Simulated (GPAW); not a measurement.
# LiGeN: what the settings do to the optical spectrum

Aim: to see which settings the spectrum of LiGeN depends on, and what each costs.

Main program and level: GPAW 26.7.0; DFT, LDA, plane-wave PAW (GPAW data sets), scalar-relativistic, RPA, optical limit.

Report form: the programs' logs are mostly left out.

**1. Starting point**

The structure is hexagonal, space group P6_3mc (No. 186). Conventional cell: a = 3.012 Å, b = 3.012 Å, c = 9.419 Å, α = 90.00°, β = 90.00°, γ = 120.00°. Nearest to Ge lie 3 N at 2.00 Å. Nearest to N lie 3 Ge at 2.00 Å and 3 Li at 2.18 Å. Nearest to Li lie 3 N at 2.18 Å. Farther neighbours and most contacts between anions are not listed.

**2. Ground state**

The self-consistent density comes first; it also tells whether there is a gap, which decides the occupations and the need for a Drude term.

This step: DFT, LDA, plane-wave PAW (GPAW data sets), scalar-relativistic, ground state (GPAW 26.7.0).

gs.py

```python
from ase import Atoms
from ase.dft.bandgap import bandgap
from gpaw import GPAW, PW, FermiDirac

atoms = Atoms(['Ge', 'Ge', 'N', 'N', 'Li', 'Li'],
              cell=[[3.012408535488, -0.000000000029, 0.000000000000],
                    [-1.506204267719, 2.608822318324, 0.000000000000],
                    [0.000000000000, 0.000000000000, 9.419459000000]],
              scaled_positions=[[0.000000000000, 0.000000000000, 0.998023000000],
                                [0.000000000000, 0.000000000000, 0.498023000000],
                                [0.666666666667, 0.333333333333, 0.103223000000],
                                [0.333333333333, 0.666666666667, 0.603223000000],
                                [0.333333333333, 0.666666666667, 0.243392000000],
                                [0.666666666667, 0.333333333333, 0.743392000000]],
              pbc=[True, True, True])
atoms.calc = GPAW(mode=PW(450), xc='LDA', kpts={'size': (9, 9, 3), 'gamma': True},
                  occupations=FermiDirac(0.05), maxiter=150, txt='gs.txt')
print('energy (eV)', atoms.get_potential_energy())
print('Fermi level (eV)', atoms.calc.get_fermi_level())
print('valence electrons', atoms.calc.get_number_of_electrons())
print('gap (eV)', bandgap(atoms.calc, output=None)[0])
print('direct gap (eV)', bandgap(atoms.calc, direct=True, output=None)[0])
atoms.calc.write('gs.gpw')
```

The run is started by

```
$ OMP_NUM_THREADS=1 python gs.py
```

Wall time 10 s (1 thread of Arm Neoverse V2, shared host); peak memory 0.16 GiB.

Numbers from this step:

* energy: -32.97 eV
* Fermi energy: 6.020 eV
* gap on the k-mesh: 1.528 eV
* direct gap on the mesh: 2.354 eV
* electrons: 20

There is a gap, 1.53 eV on this mesh (points off the mesh can give less), so no carriers' term is needed.

**3. Bands for the response**

At the fixed density, many empty bands are solved on the mesh of the response, since the spectrum sums over them.

This step: DFT, LDA, plane-wave PAW (GPAW data sets), scalar-relativistic, bands at fixed density (GPAW 26.7.0).

nscf.py

```python
from ase.dft.bandgap import bandgap
from gpaw import GPAW, FermiDirac

calc = GPAW('gs.gpw').fixed_density(kpts={'size': (10, 10, 4), 'gamma': True}, nbands=42, convergence={'bands': 36},
                                    occupations=FermiDirac(0.001), txt='nscf.txt')
print('gap (eV)', bandgap(calc, output=None)[0])
print('direct gap (eV)', bandgap(calc, direct=True, output=None)[0])
print('top band over the Fermi level (eV)', min(calc.get_eigenvalues(kpt=k)[35] for k in range(len(calc.get_ibz_k_points()))) - calc.get_fermi_level())
calc.write('full.gpw', mode='all')
```

The run is started by

```
$ OMP_NUM_THREADS=1 python nscf.py
```

Run time: 52 s. Hardware: 1 thread; peak memory 0.22 GiB.

This step gave:

- gap on the k-mesh: 1.360 eV
- direct gap on the mesh: 2.404 eV

**4. Dielectric function, RPA**

Local fields let the induced charge screen the field inside the cell, which as a rule lowers ε, most along directions where the density is uneven.

This step: DFT, LDA, plane-wave PAW (GPAW data sets), scalar-relativistic, RPA, optical limit (GPAW 26.7.0).

df.py

```python
from gpaw.response.df import DielectricFunction

df = DielectricFunction('full.gpw', frequencies={'type': 'nonlinear', 'domega0': 0.03, 'omega2': 8},
                        ecut=30,
                        eta=0.2,
                        nbands=36,
                        txt='df.txt')
for direction in ['x', 'z']:
    df.get_dielectric_function(xc='RPA', direction=direction, filename=f'df_{direction}.csv')
```

The run is started by

```
$ OMP_NUM_THREADS=1 python df.py
```

Run time: 6.6 s. Hardware: 1 thread; peak memory 0.24 GiB.

Read-outs, printed or worked out from the files:

- electronic dielectric constant ε∞, mean over x, y and z (by symmetry where fewer were run): 7.698

The Im ε has structure finer than the step of the table below, so its rows give means over 1 eV, whole bins alone (the curve runs from 0 to 18.3 eV). Peaks (eV: height): E ∥ x 3.5: 11.4, 5.7: 9.69; E ∥ z 3.2: 6.95, 6.0: 5.71, 8.1: 4.75.

Sum at mesh points, not converged in k; values under the direct gap are tails of Lorentzian lines. Im ε against photon energy; means over each step:

| photon energy (eV) | E ∥ x | E ∥ z |
| --- | --- | --- |
| 1 | 0.236 | 0.131 |
| 2 | 1.62 | 0.781 |
| 3 | 8.68 | 5.05 |
| 4 | 7.95 | 5.21 |
| 5 | 7.67 | 3.66 |
| 6 | 8.51 | 5.03 |
| 7 | 5.50 | 3.80 |
| 8 | 5.16 | 4.44 |
| 9 | 4.34 | 4.05 |
| 10 | 3.37 | 2.32 |
| 11 | 2.07 | 2.19 |
| 12 | 1.43 | 1.79 |
| 13 | 1.17 | 0.940 |
| 14 | 0.980 | 0.681 |
| 15 | 0.890 | 0.751 |
| 16 | 0.700 | 0.847 |
| 17 | 0.630 | 0.702 |

**5. Local-field cutoff, 15 eV**

The size of the dielectric matrix is changed.

df.py

```python
from gpaw.response.df import DielectricFunction

df = DielectricFunction('full.gpw', frequencies={'type': 'nonlinear', 'domega0': 0.03, 'omega2': 8},
                        ecut=15,
                        eta=0.2,
                        nbands=36,
                        txt='df.txt')
for direction in ['z']:
    df.get_dielectric_function(xc='RPA', direction=direction, filename=f'df_{direction}.csv')
```

The run is started by

```
$ OMP_NUM_THREADS=1 python df.py
```

Run time: 6.5 s. Hardware: 1 thread; peak memory 0.21 GiB.

This step gave:

```
electronic dielectric constant ε∞ along z : 6.065
```

The local-field cutoff is low, so local fields may not be converged.

The runs together. The Im ε by photon energy; read off at these points:

| photon energy (eV) | base run | local-field cutoff, 15 eV |
| --- | --- | --- |
| 0.00 | 0 | 0 |
| 0.50 | 0.0534 | 0.0548 |
| 1.00 | 0.123 | 0.126 |
| 1.50 | 0.242 | 0.248 |
| 2.00 | 0.560 | 0.576 |
| 2.50 | 2.23 | 2.30 |
| 3.00 | 5.44 | 5.53 |
| 3.22 | 6.95 | 7.03 |
| 3.50 | 6.46 | 6.60 |
| 4.00 | 4.84 | 4.95 |
| 4.50 | 3.45 | 3.55 |
| 5.00 | 3.53 | 3.75 |
| 5.50 | 4.59 | 4.95 |
| 6.00 | 5.70 | 6.14 |
| 6.50 | 3.71 | 3.85 |
| 7.00 | 3.81 | 4.02 |
| 7.50 | 3.93 | 4.12 |
| 8.00 | 4.71 | 5.07 |
| 8.09 | 4.75 | 5.09 |
| 8.50 | 4.65 | 4.87 |
| 9.00 | 4.24 | 4.13 |
| 9.50 | 2.85 | 2.61 |
| 10.00 | 2.28 | 2.15 |
| 10.50 | 2.01 | 1.91 |
| 11.00 | 2.27 | 2.00 |
| 11.50 | 2.28 | 2.13 |
| 12.00 | 1.80 | 1.77 |
| 12.50 | 1.13 | 1.15 |
| 13.00 | 1.02 | 1.02 |
| 13.50 | 0.689 | 0.667 |
| 14.00 | 0.691 | 0.703 |
| 14.50 | 0.663 | 0.700 |
| 15.00 | 0.760 | 0.795 |
| 15.50 | 0.858 | 0.884 |
| 16.00 | 0.870 | 0.875 |
| 16.50 | 0.727 | 0.701 |
| 17.00 | 0.721 | 0.698 |
| 17.50 | 0.670 | 0.662 |
| 18.00 | 0.621 | 0.608 |

ε∞ along z goes from 5.94 to 6.07, at about the same cost with the bands' step included (this step alone took 6.5 s, against 6.6 s). The two runs hold different numbers of directions, so their times don't compare closely.

**6. Long-range kernel, α = 0.2 with scissors of 1 eV**

The long-range kernel −α/q² adds an attraction of electron and hole with one typed parameter; it suits continuum excitons, not bound series.

This step: DFT, LDA, plane-wave PAW (GPAW data sets), scalar-relativistic, linear-response TDDFT with the long-range kernel, α = 0.2, optical limit (GPAW 26.7.0).

df.py

```python
from gpaw.response.df import DielectricFunction

df = DielectricFunction('full.gpw', frequencies={'type': 'nonlinear', 'domega0': 0.03, 'omega2': 8},
                        ecut=30,
                        eta=0.2,
                        nbands=36,
                        eshift=1,
                        txt='df.txt')
for direction in ['x']:
    df.get_dielectric_function(xc='LR0.2', direction=direction, filename=f'df_{direction}.csv')
```

The run is started by

```
$ OMP_NUM_THREADS=1 python df.py
```

Run time: 6.7 s. Hardware: 1 thread; peak memory 0.24 GiB.

Numbers from this step:

* electronic dielectric constant ε∞ along x: 7.944

The runs together. Table of Im ε by photon energy; read off at these points:

| photon energy (eV) | base run | long-range kernel, α = 0.2 with scissors of 1 eV |
| --- | --- | --- |
| 0.00 | 0 | 0 |
| 0.50 | 0.0946 | 0.0547 |
| 1.00 | 0.220 | 0.119 |
| 1.50 | 0.445 | 0.207 |
| 2.00 | 1.09 | 0.350 |
| 2.50 | 5.07 | 0.646 |
| 3.00 | 8.39 | 1.60 |
| 3.50 | 11.4 | 7.81 |
| 4.00 | 7.22 | 11.5 |
| 4.33 | 6.82 | 13.5 |
| 4.50 | 7.08 | 12.9 |
| 5.00 | 7.20 | 7.83 |
| 5.50 | 9.51 | 7.78 |
| 5.66 | 9.69 | 7.40 |
| 6.00 | 8.94 | 8.03 |
| 6.50 | 6.58 | 10.0 |
| 7.00 | 5.20 | 8.54 |
| 7.50 | 5.10 | 6.18 |
| 8.00 | 5.36 | 4.96 |
| 8.50 | 4.52 | 4.93 |
| 9.00 | 4.09 | 5.08 |
| 9.50 | 4.68 | 4.22 |
| 10.00 | 3.24 | 3.85 |
| 10.50 | 2.32 | 4.34 |
| 11.00 | 2.20 | 2.94 |
| 11.50 | 1.60 | 2.13 |
| 12.00 | 1.34 | 2.04 |
| 12.50 | 1.42 | 1.48 |
| 13.00 | 1.18 | 1.26 |
| 13.50 | 0.971 | 1.35 |
| 14.00 | 1.02 | 1.12 |
| 14.50 | 0.964 | 0.927 |
| 15.00 | 0.933 | 0.982 |
| 15.50 | 0.752 | 0.932 |
| 16.00 | 0.685 | 0.892 |
| 16.50 | 0.614 | 0.727 |
| 17.00 | 0.663 | 0.661 |
| 17.50 | 0.565 | 0.593 |
| 18.00 | 0.459 | 0.644 |

ε∞ along x goes from 8.58 to 7.94, at about the same cost with the bands' step included (this step alone took 6.7 s, against 6.6 s). Kernel and scissors change together here, so their effects are mixed. The two runs hold different numbers of directions, so their times don't compare closely.

**7. ALDA kernel**

ALDA on top of RPA lets exchange and correlation respond too.

This step: DFT, LDA, plane-wave PAW (GPAW data sets), scalar-relativistic, linear-response TDDFT with the ALDA kernel, optical limit (GPAW 26.7.0).

df.py

```python
from gpaw.response.df import DielectricFunction

df = DielectricFunction('full.gpw', frequencies={'type': 'nonlinear', 'domega0': 0.03, 'omega2': 8},
                        ecut=30,
                        eta=0.2,
                        nbands=36,
                        txt='df.txt')
for direction in ['x']:
    df.get_dielectric_function(xc='ALDA', direction=direction, filename=f'df_{direction}.csv')
```

The run is started by

```
$ OMP_NUM_THREADS=1 python df.py
```

Run time: 7.9 s. Hardware: 1 thread; peak memory 0.4 GiB.

Read-outs, printed or worked out from the files:

- electronic dielectric constant ε∞ along x: 8.904

The runs together. Im ε against photon energy; read off at these points:

| photon energy (eV) | base run | ALDA kernel |
| --- | --- | --- |
| 0.00 | 0 | 0 |
| 0.50 | 0.0946 | 0.102 |
| 1.00 | 0.220 | 0.237 |
| 1.50 | 0.445 | 0.482 |
| 2.00 | 1.09 | 1.20 |
| 2.50 | 5.07 | 5.65 |
| 3.00 | 8.39 | 9.29 |
| 3.43 | 11.3 | 12.0 |
| 3.50 | 11.4 | 11.8 |
| 4.00 | 7.22 | 7.15 |
| 4.50 | 7.08 | 7.13 |
| 5.00 | 7.20 | 7.38 |
| 5.50 | 9.51 | 9.89 |
| 5.66 | 9.69 | 10.1 |
| 6.00 | 8.94 | 9.29 |
| 6.50 | 6.58 | 6.81 |
| 7.00 | 5.20 | 5.47 |
| 7.50 | 5.10 | 5.31 |
| 8.00 | 5.36 | 5.62 |
| 8.50 | 4.52 | 4.65 |
| 9.00 | 4.09 | 4.17 |
| 9.50 | 4.68 | 4.69 |
| 10.00 | 3.24 | 3.17 |
| 10.50 | 2.32 | 2.27 |
| 11.00 | 2.20 | 2.12 |
| 11.50 | 1.60 | 1.57 |
| 12.00 | 1.34 | 1.35 |
| 12.50 | 1.42 | 1.39 |
| 13.00 | 1.18 | 1.15 |
| 13.50 | 0.971 | 0.955 |
| 14.00 | 1.02 | 1.03 |
| 14.50 | 0.964 | 0.942 |
| 15.00 | 0.933 | 0.850 |
| 15.50 | 0.752 | 0.719 |
| 16.00 | 0.685 | 0.638 |
| 16.50 | 0.614 | 0.581 |
| 17.00 | 0.663 | 0.629 |
| 17.50 | 0.565 | 0.529 |
| 18.00 | 0.459 | 0.425 |

ε∞ along x goes from 8.58 to 8.90, at about the same cost with the bands' step included (this step alone took 7.9 s, against 6.6 s). The two runs hold different numbers of directions, so their times don't compare closely.

**8. Runs side by side**

Missteps, static runs and runs along another axis are left out of this table.

Times include the step that made the bands; memory is that of the last step alone.

Times are for 1 thread of Arm Neoverse V2, shared host. Results by setting:

| no. | run | electronic dielectric constant ε∞ along x | time | memory (GiB) |
| --- | --- | --- | --- | --- |
| 1 | dielectric function, RPA | 8.575 | 58 s | 0.24 |
| 2 | long-range kernel, α = 0.2 with scissors of 1 eV | 7.944 | 58 s | 0.24 |
| 3 | ALDA kernel | 8.904 | 59 s | 0.4 |

**9. What came out**

```json
{"electronic dielectric constant ε∞, mean over x, y and z (by symmetry where fewer were run) (RPA)": "7.70"}
```

In words: ε∞ moves most in “long-range kernel, α = 0.2 with scissors of 1 eV, E ∥ x” (-7 %), “ALDA kernel, E ∥ x” (+4 %) and “local-field cutoff, 15 eV, E ∥ z” (+2 %). On the mesh the gap is 1.36 eV and the least direct gap 2.40 eV, so on this mesh the band edges lie at different points. Across the runs of step 8 the electronic dielectric constant ε∞ along x runs from 7.94 (long-range kernel, α = 0.2 with scissors of 1 eV) to 8.90 (ALDA kernel). In the base spectrum excitons and phonon-assisted transitions are missing; LDA gaps are as a rule too small, which pulls the onset down and ε∞ up. Long-range and bootstrap kernels model the attraction of electron and hole only roughly. The curves end at 18 eV, about where the summed bands run out. The mesh misses the corner K of the hexagonal zone, so gaps read from it can be too wide where band edges lie there. In the base run the sum runs over mesh points 0.24 Å⁻¹ apart with no interpolation, so peaks are partly noise of the mesh and static values carry its error. Besides steps told in other documents, this task had 1 run with a known fault of program or setting; those not told in a step above aren't shown.

[Machine, clock and banner lines and Python warnings are left out of the logs.]

[Logs are printed without paths, hosts, clocks, repeated set-up lines and the standing remarks that a program may print on its own settings, such as how far it seeks lower states.]

[Hosts, paths, dates, database ids (printed as entryN), source tags and the programs' standing remarks are cut or masked in the printed files.]
